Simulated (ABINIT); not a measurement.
An input for ABINIT 10.8.3 (TlBiSe2 (R-3m)):

```
acell 3*1.0 Angstrom
rprim 
  2.141164201300 1.236201728000 7.584980690000
  -2.141164201300 1.236201728000 7.584980690000
  0.000000000000 -2.472403456000 7.584980690000
ntypat 3
znucl 81 83 34
natom 4
typat 1 2 3 3
xred 
  0.500000000000 0.500000000000 0.500000000000
  0.000000000000 0.000000000000 0.000000000000
  0.738803630000 0.738803630000 0.738803630000
  0.261196370000 0.261196370000 0.261196370000
pp_dirpath "pseudos"
pseudos "Tl.upf, Bi.upf, Se.upf"
ecut 39
ngkpt 4 4 4
nshiftk 1
shiftk 0 0 0
kptopt 1
chksymbreak 0
istwfk *1
occopt 1
irdwfk 1
optdriver 4
nband 104
gwcalctyp 0
ecutsigx 39
symsigma 0
nkptgw 1
kptgw 
  0.0000000000 0.0000000000 0.0000000000
bdgw 
  28 33
ecuteps 4
irdscr 1
ppmodel 1
indata_prefix "in"
outdata_prefix "out"
tmpdata_prefix "tmp"
```

```sh
OMP_NUM_THREADS=1 mpirun -n 16 abinit run.abi > log
```

**Question.** How long will it take on 16 MPI ranks of AMD EPYC 7R43, shared host, and how much memory?

It took 1.9 min; on shared hardware allow 57 s to 3.8 min. Peak host memory was 14 GiB.

[Paths, hosts, dates, memory and timing lines, banners, echoed tables and standing remarks are left out of the program output.]

[Logs are printed without paths, hosts, clocks, repeated set-up lines and the standing remarks that a program may print on its own settings, such as how far it seeks lower states.]

[Runs of the session that timed out or met a known fault of the program may be left out.]

[Hosts, paths, dates, database ids (printed as entryN), source tags and the programs' standing remarks are cut or masked in the printed files.]

[G0W0 gaps are taken among the corrected bands and points alone; a level outside them can change the order at an edge.]

[Where the unnamed code stands beside ABINIT at settings called matched, ABINIT's density can come from a denser mesh and the files from another edition; pairs whose starting gaps differed by over 0.03 eV were left out, so agreement reads better than it is.]
